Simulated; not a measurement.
**A single-molecule junction: 4,4'-bipyridine, between Au (111) faces with adatoms**

Where do the molecule's levels lie against the Fermi level, and what passes?

The experiment to be reproduced. Break junctions of 4,4'-bipyridine on gold show two conductance states, at 1.6 × 10⁻⁴ and 6 × 10⁻⁴ G0 (Quek et al., Nat. Nanotechnol. (2009), arXiv:0901.1139).

Calculated with an electronic-structure code; DFT PBE, plane waves, PAW; relaxation of a junction, electrodes held but for their tips, in the first sound run; inputs show where later runs differ.

## (1) The structure

The cell holds 67 atoms: 47 Au, 2 N, 10 C and 8 H. Its edges and angles: a = 8.825 Å, b = 8.825 Å, c = 25.612 Å, α = 90.0°, β = 90.0°, γ = 60.0°. Electrodes: Au (111) 3x3 face with an adatom; the apex atoms were set 11.538 Å apart; the free molecule is c1cc(-c2ccncc2)ccn1. Regions: lower lead, 28 atoms (28 Au); bridge, 20 atoms (2 N, 10 C and 8 H); upper lead, 19 atoms (19 Au). The structure is stacked along c, and the current runs across the ab planes.

## (2) Relaxation of the scattering region

The bridge and the electrodes' tips relax, while 45 atoms stay at the lead's spacing, so that the ends still repeat as a lead.

File input.yaml:

```yaml
crystal:
  lattice:
    - [8.8246926292, 0.0, 0.0]
    - [4.4123463146, 7.6424079975, 0.0]
    - [0.0, 0.0, 25.612271734]
  atoms:
    - { symbol: Au, position: [0.833333333, 0.833333333, 0.0] }
    - { symbol: Au, position: [0.833333333, 0.166666667, 0.0] }
    - { symbol: Au, position: [0.833333333, 0.5, 0.0] }
    - { symbol: Au, position: [0.166666667, 0.833333333, 0.0] }
    - { symbol: Au, position: [0.166666667, 0.166666667, 0.0] }
    - { symbol: Au, position: [0.166666667, 0.5, 0.0] }
    - { symbol: Au, position: [0.5, 0.833333333, 0.0] }
    - { symbol: Au, position: [0.5, 0.166666667, 0.0] }
    - { symbol: Au, position: [0.5, 0.5, 0.0] }
    - { symbol: Au, position: [0.944444444, 0.944444444, 0.093774467] }
    - { symbol: Au, position: [0.944444444, 0.277777778, 0.093774467] }
    - { symbol: Au, position: [0.944444444, 0.611111111, 0.093774467] }
    - { symbol: Au, position: [0.277777778, 0.944444444, 0.093774467] }
    - { symbol: Au, position: [0.277777778, 0.277777778, 0.093774467] }
    - { symbol: Au, position: [0.277777778, 0.611111111, 0.093774467] }
    - { symbol: Au, position: [0.611111111, 0.944444444, 0.093774467] }
    - { symbol: Au, position: [0.611111111, 0.277777778, 0.093774467] }
    - { symbol: Au, position: [0.611111111, 0.611111111, 0.093774467] }
    - { symbol: Au, position: [0.055555556, 0.055555556, 0.187548933] }
    - { symbol: Au, position: [0.055555556, 0.388888889, 0.187548933] }
    - { symbol: Au, position: [0.055555556, 0.722222222, 0.187548933] }
    - { symbol: Au, position: [0.388888889, 0.055555556, 0.187548933] }
    - { symbol: Au, position: [0.388888889, 0.388888889, 0.187548933] }
    - { symbol: Au, position: [0.388888889, 0.722222222, 0.187548933] }
    - { symbol: Au, position: [0.722222222, 0.055555556, 0.187548933] }
    - { symbol: Au, position: [0.722222222, 0.388888889, 0.187548933] }
    - { symbol: Au, position: [0.722222222, 0.722222222, 0.187548933] }
    - { symbol: Au, position: [0.5, 0.5, 0.274759187] }
    - { symbol: "N", position: [0.500000661, 0.499997952, 0.361237264] }
    - { symbol: C, position: [0.350070824, 0.56862764, 0.388915138] }
    - { symbol: C, position: [0.343456455, 0.571436543, 0.443009876] }
    - { symbol: C, position: [0.500001497, 0.499995894, 0.471293044] }
    - { symbol: C, position: [0.656546092, 0.428555989, 0.443009668] }
    - { symbol: C, position: [0.649930785, 0.431367015, 0.388914939] }
    - { symbol: C, position: [0.500001848, 0.499995996, 0.528706958] }
    - { symbol: C, position: [0.585106346, 0.571436611, 0.556990087] }
    - { symbol: C, position: [0.581300989, 0.568627721, 0.611084824] }
    - { symbol: "N", position: [0.500001045, 0.499997989, 0.638762736] }
    - { symbol: C, position: [0.418701791, 0.431366989, 0.611085104] }
    - { symbol: C, position: [0.414897217, 0.428556084, 0.556990375] }
    - { symbol: H, position: [0.231054721, 0.62353869, 0.36577913] }
    - { symbol: H, position: [0.21757933, 0.630255364, 0.462574061] }
    - { symbol: H, position: [0.782423514, 0.36973672, 0.462573634] }
    - { symbol: H, position: [0.768946576, 0.376457217, 0.365778738] }
    - { symbol: H, position: [0.652164829, 0.630255221, 0.537425931] }
    - { symbol: H, position: [0.645406145, 0.623538714, 0.634220809] }
    - { symbol: H, position: [0.354596138, 0.376457025, 0.634221377] }
    - { symbol: H, position: [0.347839007, 0.369736769, 0.537426454] }
    - { symbol: Au, position: [0.5, 0.5, 0.725240813] }
    - { symbol: Au, position: [0.277777778, 0.277777778, 0.812451067] }
    - { symbol: Au, position: [0.277777778, 0.611111111, 0.812451067] }
    - { symbol: Au, position: [0.277777778, 0.944444444, 0.812451067] }
    - { symbol: Au, position: [0.611111111, 0.277777778, 0.812451067] }
    - { symbol: Au, position: [0.611111111, 0.611111111, 0.812451067] }
    - { symbol: Au, position: [0.611111111, 0.944444444, 0.812451067] }
    - { symbol: Au, position: [0.944444444, 0.277777778, 0.812451067] }
    - { symbol: Au, position: [0.944444444, 0.611111111, 0.812451067] }
    - { symbol: Au, position: [0.944444444, 0.944444444, 0.812451067] }
    - { symbol: Au, position: [0.388888889, 0.388888889, 0.906225533] }
    - { symbol: Au, position: [0.388888889, 0.722222222, 0.906225533] }
    - { symbol: Au, position: [0.388888889, 0.055555556, 0.906225533] }
    - { symbol: Au, position: [0.722222222, 0.388888889, 0.906225533] }
    - { symbol: Au, position: [0.722222222, 0.722222222, 0.906225533] }
    - { symbol: Au, position: [0.722222222, 0.055555556, 0.906225533] }
    - { symbol: Au, position: [0.055555556, 0.388888889, 0.906225533] }
    - { symbol: Au, position: [0.055555556, 0.722222222, 0.906225533] }
    - { symbol: Au, position: [0.055555556, 0.055555556, 0.906225533] }
kpoints:
  mp_grid: { grid: [2, 2, 1] }
scf:
  occupations: { method: fermi_dirac, width: 0.1 }
hamiltonian:
  xc: pbe
relax:
  constraints:
    - { sites: [0, 1, 2, 3, 4, 5, 6, 7, 8, 9, 10, 11, 12, 13, 14, 15, 16, 17, 18, 19, 20, 21, 22, 23, 24, 25, 26, 49, 50, 51, 52, 53, 54, 55, 56, 57, 58, 59, 60, 61, 62, 63, 64, 65, 66] }
  f_tol: 0.05
  max_steps: 35
```

Run with:

```console
> dft run input.yaml --threads 16 --pin off --max-ram 32768MiB --backend cpu --events-out ev --progress --plain --runs-dir out
```

Numbers of over 12 decimals in the logs are rounded to 6 here.

What it wrote:

```text
Warning: the atoms were moved onto the symmetric positions of the space group found under crystal.symmetry.tolerance 1.0e-5 (fractional; no operation is sought that the atoms, as they stand in a round, miss by more than twice it, and no atom is moved by as much as it), and the run uses the moved positions. Before a round's move an operation carried an atom to 4.90e-5 Å from where it should land, the largest such dist [...]
Engine: dft, x86_64-unknown-linux-gnu
Pseudopotentials: kind: paw
Pseudopotential: Au, paw, valence charge 19, recommended cutoff 420 eV (normal), Au.paw
Pseudopotential: N, paw, valence charge 5, recommended cutoff 420 eV (normal), N.paw
Pseudopotential: C, paw, valence charge 4, recommended cutoff 420 eV (normal), C.paw
Pseudopotential: H, paw, valence charge 1, recommended cutoff 420 eV (normal), H.paw
Functional definition: PBE
  parameter kappa = 0.804
  parameter beta = 0.066725
  exchange = pbe_x(kappa = kappa, mu = beta*pi^2/3)
  correlation = pbe_c(beta = beta)
Crystal: 67 atoms, lattice volume = 1727.340 Å³
Basis set: ecut = 420 eV, 33715 PW (Γ), exchange–correlation on 120×120×360 points (8 copies of the dense FFT grid, shifted against one another)
Bands: 571, of which v1, the nominal top of the filled ones, is band 476 counted from 1 (475 counted from 0)
Symmetry: 2 space group operations
Space group: C2 (ITA 5), of the structure as read, at distance tolerance 1.2e-4 Å
k-points: 3 of 4
Non-local potential: Au, projectors of the file, l = 0: 3, l = 1: 2, l = 2: 2, l = 3: 1
Non-local potential: N, projectors of the file, l = 0: 2, l = 1: 2, l = 2: 1
Non-local potential: C, projectors of the file, l = 0: 2, l = 1: 2, l = 2: 1
Non-local potential: H, projectors of the file, l = 0: 2, l = 1: 1
PAW form: soft (Blöchl's): semilocal exchange-correlation on the pseudo side does not see the compensation charge
PAW one-centre angular grid: Au, 590 points (default); XC on 64 Gauss nodes
PAW one-centre angular grid: N, 110 points (default); XC on 64 Gauss nodes
PAW one-centre angular grid: C, 110 points (default); XC on 64 Gauss nodes
PAW one-centre angular grid: H, 110 points (default); XC on 64 Gauss nodes
Initial density: superposition of atomic densities (neutral atoms: chi_scale 0, normalization atom), corrected by the library's trained network
Initial wavefunctions: pseudopotential atomic-orbital guess
Functional: x = pbe(κ = 0.804, μ = 0.219515), c = pbe(β = 0.066725)
SCF iter   1: F=—  HF=-621414.830942 eV  |F-HF|=—  |Δ(HF+E_count)|=         —  Δρ=3.88e-3  dr2=1.78e0  ethr=1.77e-3  ⟨swp⟩=6.0  Hψ=6320  notcnv=0  defer=99
preconditioner: auto → LDOS  [metal: Δε(μ)=0.031 eV  Ē_g=8.923 eV  σ=0.100 eV  W_gap=0.08  n_scr=440 (ndim 8)  ℏωp=21.4 eV  f_vac=0.397  D(μ)=33.97/eV (n_scr^D=200)  β→1.0]
SCF iter   2: F=—  HF=-621416.457935 eV  |F-HF|=—  |Δ(HF+E_count)|=    1.63e0  Δρ=1.27e-2  dr2=3.62e1  ethr=1.87e-4  ⟨swp⟩=2.3  Hψ=2950  notcnv=0  defer=194  recentre
SCF iter   3: F=—  HF=-621414.657327 eV  |F-HF|=—  |Δ(HF+E_count)|=    1.80e0  Δρ=2.47e-3  dr2=9.48e-1  ethr=1.87e-4  ⟨swp⟩=3.0  Hψ=2941  notcnv=0  defer=177
SCF iter   4: F=—  HF=-621414.446485 eV  |F-HF|=—  |Δ(HF+E_count)|=   2.11e-1  Δρ=1.66e-3  dr2=3.60e-1  ethr=9.97e-5  ⟨swp⟩=2.0  Hψ=2803  notcnv=0  defer=181
SCF iter   5: F=—  HF=-621414.387716 eV  |F-HF|=—  |Δ(HF+E_count)|=   5.88e-2  Δρ=8.24e-4  dr2=1.17e-1  ethr=3.79e-5  ⟨swp⟩=2.0  Hψ=2202  notcnv=0  defer=184
SCF iter   6: F=—  HF=-621414.372062 eV  |F-HF|=—  |Δ(HF+E_count)|=   1.57e-2  Δρ=2.40e-4  dr2=5.96e-3  ethr=1.23e-5  ⟨swp⟩=2.0  Hψ=2339  notcnv=0  defer=184
SCF iter   7: F=—  HF=-621414.373528 eV  |F-HF|=—  |Δ(HF+E_count)|=   1.47e-3  Δρ=1.97e-4  dr2=6.03e-3  ethr=6.26e-7  ⟨swp⟩=2.0  Hψ=2428  notcnv=0  defer=184
SCF iter   8: F=—  HF=-621414.373156 eV  |F-HF|=—  |Δ(HF+E_count)|=   3.72e-4  Δρ=3.57e-5  dr2=7.47e-5  ethr=6.26e-7  ⟨swp⟩=1.0  Hψ=1519  notcnv=0  defer=184
SCF iter   9: F=—  HF=-621414.373158 eV  |F-HF|=—  |Δ(HF+E_count)|=   1.59e-6  Δρ=2.64e-5  dr2=1.10e-4  ethr=6.57e-9  ⟨swp⟩=4.0  Hψ=4607  notcnv=0
SCF iter  10: F=-621414.373150 eV  HF=-621414.373151 eV  |F-HF|=6.60e-7  |Δ(HF+E_count)|=   7.02e-6  Δρ=5.04e-6  dr2=9.06e-7  ethr=6.57e-9  ⟨swp⟩=2.0  Hψ=4102  notcnv=0
SCF 1 converged in 10 iterations: F = -621414.373150 eV  dr2 = 9.06e-7
  greatest PAW one-centre occupation: 1.000 electrons in one spin orbital (limit 2), on the Au atom at site 50 (counted from 0), in its partial waves of l = 0
relax step   1: F+E_penalty+E_count = -621414.37315032 eV  Δ(F+E_penalty+E_count) = +0.000e0 eV  max|allowed force component| = 3.309e-1 eV/Å  Δτ_max = 0.0000 Å  (10 SCF iters, dr2 threshold 6.25e-5 eV, accepted)
Initial density: handed on by an earlier stage of this run
Initial wavefunctions: those handed on with the density
iter 1 solved again at ethr=1.79e-5 eV; its pass at ethr=3.10e-3 eV (dr2=1.71e-1 eV) is discarded
SCF iter   1: F=—  HF=-621414.464856 eV  |F-HF|=—  |Δ(HF+E_count)|=         —  Δρ=4.21e-3  dr2=1.70e-1  ethr=1.79e-5  ⟨swp⟩=2.0  Hψ=5465  notcnv=0  defer=174
preconditioner: auto → LDOS  [metal: Δε(μ)=0.017 eV  Ē_g=8.734 eV  σ=0.100 eV  W_gap=0.04  n_scr=440 (ndim 8)  ℏωp=21.4 eV  f_vac=0.397  D(μ)=33.23/eV (n_scr^D=188)  β→1.0]
SCF iter   2: F=—  HF=-621414.435158 eV  |F-HF|=—  |Δ(HF+E_count)|=   2.97e-2  Δρ=1.42e-3  dr2=3.85e-2  ethr=1.78e-5  ⟨swp⟩=3.0  Hψ=2906  notcnv=0  defer=174
SCF iter   3: F=—  HF=-621414.420915 eV  |F-HF|=—  |Δ(HF+E_count)|=   1.42e-2  Δρ=2.43e-4  dr2=1.05e-3  ethr=4.05e-6  ⟨swp⟩=3.0  Hψ=2894  notcnv=0  defer=174
SCF iter   4: F=—  HF=-621414.422500 eV  |F-HF|=—  |Δ(HF+E_count)|=   1.59e-3  Δρ=1.07e-4  dr2=2.62e-4  ethr=1.11e-7  ⟨swp⟩=3.0  Hψ=2822  notcnv=0  defer=176
SCF iter   5: F=-621414.422437 eV  HF=-621414.422439 eV  |F-HF|=2.11e-6  |Δ(HF+E_count)|=   6.11e-5  Δρ=1.45e-5  dr2=4.35e-6  ethr=7.19e-10  ⟨swp⟩=3.0  Hψ=6329  notcnv=0
SCF 2 converged in 5 iterations: F = -621414.422437 eV  dr2 = 4.35e-6
relax step   2: F+E_penalty+E_count = -621414.42243713 eV  Δ(F+E_penalty+E_count) = -4.929e-2 eV  max|allowed force component| = 2.286e-1 eV/Å  Δτ_max = 0.0615 Å  (5 SCF iters, dr2 threshold 6.84e-6 eV, accepted)
SCF iter   1: F=—  HF=-621414.636782 eV  |F-HF|=—  |Δ(HF+E_count)|=         —  Δρ=8.61e-3  dr2=7.38e-1  ethr=7.83e-4  ⟨swp⟩=4.7  Hψ=4349  notcnv=0  defer=167
preconditioner: auto → LDOS  [metal: Δε(μ)=0.015 eV  Ē_g=8.748 eV  σ=0.100 eV  W_gap=0.04  n_scr=440 (ndim 8)  ℏωp=21.4 eV  f_vac=0.397  D(μ)=33.75/eV (n_scr^D=200)  β→1.0]
SCF iter   2: F=—  HF=-621414.505419 eV  |F-HF|=—  |Δ(HF+E_count)|=   1.31e-1  Δρ=2.91e-3  dr2=1.58e-1  ethr=7.77e-5  ⟨swp⟩=3.0  Hψ=3359  notcnv=0  defer=173
[...]
E_vpaw       = -17116.878176  (= ΣTr[D̂ρ^β])
  E_aug_tail   = 0.054928  (compensation charges beyond the density's cutoff)
  E_ewald      = 374806.268195
  E_smearing   = -1.051313  (= −TS)
  E_closure    = 0.000000  (closes the sum)
  Σ components = -621414.490960   (vs F -621414.490960, Δ=0.00e0)
--- Forces (eV/Å), atoms counted from 1 ---
  atom   1  Au     0.00050015     0.00229678    -0.03814733
  atom   2  Au     0.00761510    -0.01407932     0.00027189
  atom   3  Au     0.01127001     0.00000000    -0.00000000
  atom   4  Au    -0.00786700     0.01471604    -0.00003202
  atom   5  Au     0.00050015    -0.00229678     0.03814733
  atom   6  Au    -0.01230748     0.00000000     0.00000000
  atom   7  Au     0.00761510     0.01407932    -0.00027189
  atom   8  Au    -0.00786700    -0.01471604     0.00003202
  atom   9  Au     0.00161492     0.00000000    -0.00000000
  atom  10  Au    -0.01322235    -0.01120717    -0.23117863
  atom  11  Au    -0.08792925     0.05130070    -0.16573235
  atom  12  Au     0.00079037     0.01802888    -0.23356975
  atom  13  Au    -0.00045977    -0.10531376    -0.15763667
  atom  14  Au     0.08982660     0.05239176    -0.16181472
  atom  15  Au    -0.00354261     0.00295824    -0.34453765
  atom  16  Au     0.01350172    -0.01012478    -0.23047340
  atom  17  Au    -0.00047821    -0.00034887    -0.33844100
  atom  18  Au     0.00201124     0.00205001    -0.34083308
  atom  19  Au    -0.00029785     0.00582350     0.12772995
  atom  20  Au    -0.00294524    -0.00032722     0.13757740
  atom  21  Au    -0.07634498     0.04069333     0.16999501
  atom  22  Au    -0.00069061     0.00254557     0.12405181
  atom  23  Au    -0.14747220    -0.09108968     0.27815316
  atom  24  Au     0.00608441     0.18085959     0.26896999
  atom  25  Au     0.00128378    -0.08629636     0.16024109
  atom  26  Au     0.14422595    -0.08685812     0.28631739
  atom  27  Au     0.07598976     0.04172235     0.16537055
  atom  28  Au    -0.00053272    -0.00421116     0.00690493
  atom  29  N      0.00003795    -0.00031235    -0.04612961
  atom  30  C     -0.01980292     0.00031296     0.04148510
  atom  31  C      0.03935275    -0.01314925    -0.02810139
  atom  32  C     -0.00003984     0.00047556    -0.00435318
  atom  33  C     -0.03954380     0.01187422    -0.02792288
  atom  34  C      0.02056283     0.00015994     0.04149804
  atom  35  C     -0.00003984    -0.00047556     0.00435318
  atom  36  C     -0.03954380    -0.01187422     0.02792288
  atom  37  C      0.02056283    -0.00015994    -0.04149804
  atom  38  N      0.00003795     0.00031235     0.04612961
  atom  39  C     -0.01980292    -0.00031296    -0.04148510
  atom  40  C      0.03935275     0.01314925     0.02810139
[...]
atom  56  Au     0.07598976    -0.04172235    -0.16537055
  atom  57  Au    -0.00294524     0.00032722    -0.13757740
  atom  58  Au    -0.00069061    -0.00254557    -0.12405181
  atom  59  Au    -0.00354261    -0.00295824     0.34453765
  atom  60  Au    -0.00047821     0.00034887     0.33844100
  atom  61  Au    -0.01322235     0.01120717     0.23117863
  atom  62  Au     0.00201124    -0.00205001     0.34083308
  atom  63  Au    -0.08792925    -0.05130070     0.16573235
  atom  64  Au    -0.00045977     0.10531376     0.15763667
  atom  65  Au     0.00079037    -0.01802888     0.23356975
  atom  66  Au     0.08982660    -0.05239176     0.16181472
  atom  67  Au     0.01350172     0.01012478     0.23047340
  max |Σ_I F_I| component: 9.50e-5 eV/Å
--- Relaxed structure (7 steps of the walk, 7 accepted, 0 SCFs on fresh bases) ---
  F+E_penalty+E_count = -621414.49095976 eV   max|allowed force component| = 4.613e-2 eV/Å
  atoms:
    - { symbol: Au, position: [0.833333, 0.833333, 4.556885468585732e-18] }
    - { symbol: Au, position: [0.833333, 0.166667, 4.556885468585732e-18] }
    - { symbol: Au, position: [0.833333, 0.5, 4.556885468585732e-18] }
    - { symbol: Au, position: [0.166667, 0.833333, 4.556885468585732e-18] }
    - { symbol: Au, position: [0.166667, 0.166667, 4.556885468585732e-18] }
    - { symbol: Au, position: [0.166667, 0.5, 4.556885468585732e-18] }
    - { symbol: Au, position: [0.500000, 0.833333, 4.556885468585732e-18] }
    - { symbol: Au, position: [0.5, 0.166667, 4.556885468585732e-18] }
    - { symbol: Au, position: [0.5, 0.5, 4.556885468585732e-18] }
    - { symbol: Au, position: [0.9444444445, 0.944444, 0.093774] }
    - { symbol: Au, position: [0.944444, 0.277778, 0.093774] }
    - { symbol: Au, position: [0.9444444445, 0.611111, 0.093774] }
    - { symbol: Au, position: [0.277778, 0.944444, 0.093774] }
    - { symbol: Au, position: [0.277777778, 0.277778, 0.093774] }
    - { symbol: Au, position: [0.277777778, 0.611111, 0.093774] }
    - { symbol: Au, position: [0.611111, 0.944444, 0.093774] }
    - { symbol: Au, position: [0.611111111, 0.277778, 0.093774] }
    - { symbol: Au, position: [0.611111111, 0.611111, 0.093774] }
    - { symbol: Au, position: [0.055556, 0.055556, 0.187549] }
    - { symbol: Au, position: [0.055556, 0.388888889, 0.187549] }
    - { symbol: Au, position: [0.055556, 0.722222, 0.187549] }
    - { symbol: Au, position: [0.388889, 0.055556, 0.187549] }
    - { symbol: Au, position: [0.388889, 0.388888889, 0.187549] }
    - { symbol: Au, position: [0.388889, 0.722222, 0.187549] }
    - { symbol: Au, position: [0.722222, 0.055556, 0.187549] }
    - { symbol: Au, position: [0.722222, 0.388888889, 0.187549] }
    - { symbol: Au, position: [0.722222, 0.722222, 0.187549] }
    - { symbol: Au, position: [0.497189, 0.502715, 0.273798] }
    - { symbol: N, position: [0.498789, 0.500821, 0.360144] }
    - { symbol: C, position: [0.353169, 0.539266, 0.387779] }
    - { symbol: C, position: [0.348660, 0.539453, 0.441943] }
    - { symbol: C, position: [0.499387, 0.500190, 0.471283] }
    - { symbol: C, position: [0.649792, 0.461307, 0.441824] }
    - { symbol: C, position: [0.644700, 0.462085, 0.387656] }
    - { symbol: C, position: [0.499578, 0.499810, 0.528717] }
    - { symbol: C, position: [0.611099, 0.538693, 0.558176] }
    - { symbol: C, position: [0.606785, 0.537915, 0.612344] }
    - { symbol: N, position: [0.499609, 0.499179, 0.639856] }
    - { symbol: C, position: [0.392436, 0.460734, 0.612221] }
    - { symbol: C, position: [0.388113, 0.460547, 0.558057] }
    - { symbol: H, position: [0.236726, 0.571670, 0.364864] }
    - { symbol: H, position: [0.225404, 0.575110, 0.461289] }
    - { symbol: H, position: [0.773260, 0.425413, 0.461071] }
    - { symbol: H, position: [0.760887, 0.429928, 0.364639] }
    - { symbol: H, position: [0.698674, 0.574587, 0.538929] }
    - { symbol: H, position: [0.690815, 0.570072, 0.635361] }
    - { symbol: H, position: [0.308396, 0.428330, 0.635136] }
    - { symbol: H, position: [0.300515, 0.424890, 0.538711] }
    - { symbol: Au, position: [0.499904, 0.497285, 0.726202] }
    - { symbol: Au, position: [0.277777778, 0.277778, 0.812451] }
    - { symbol: Au, position: [0.277777778, 0.611111, 0.812451] }
    - { symbol: Au, position: [0.277778, 0.944444, 0.812451] }
    - { symbol: Au, position: [0.611111111, 0.277778, 0.812451] }
    - { symbol: Au, position: [0.611111111, 0.611111, 0.812451] }
    - { symbol: Au, position: [0.611111, 0.944444, 0.812451] }
    - { symbol: Au, position: [0.944444, 0.277778, 0.812451] }
    - { symbol: Au, position: [0.9444444445, 0.611111, 0.812451] }
    - { symbol: Au, position: [0.9444444445, 0.944444, 0.812451] }
    - { symbol: Au, position: [0.388889, 0.388888889, 0.906226] }
    - { symbol: Au, position: [0.388889, 0.722222, 0.906226] }
    - { symbol: Au, position: [0.388889, 0.055556, 0.906226] }
    - { symbol: Au, position: [0.722222, 0.388888889, 0.906226] }
    - { symbol: Au, position: [0.722222, 0.722222, 0.906226] }
    - { symbol: Au, position: [0.722222, 0.055556, 0.906226] }
    - { symbol: Au, position: [0.055556, 0.388888889, 0.906226] }
    - { symbol: Au, position: [0.055556, 0.722222, 0.906226] }
    - { symbol: Au, position: [0.055556, 0.055556, 0.906226] }
[key lines of the parts left out:]
SCF converged after 4 iterations
Free energy (F): -621414.490960 eV
Fermi energy:    8.195670 eV
```

It took 68 s on 16 threads of Intel Xeon Platinum 8488C (Sapphire Rapids), shared host; peak memory 10 GiB.

This run has no spin polarisation although its electron count is odd.

(Part 1 of 3 ends here.)

[Logs are printed without paths, hosts, clocks, repeated set-up lines and the standing remarks that a program may print on its own settings, such as how far it seeks lower states.]

[Hosts, paths, dates, database ids (printed as entryN), source tags and the programs' standing remarks are cut or masked in the printed files.]
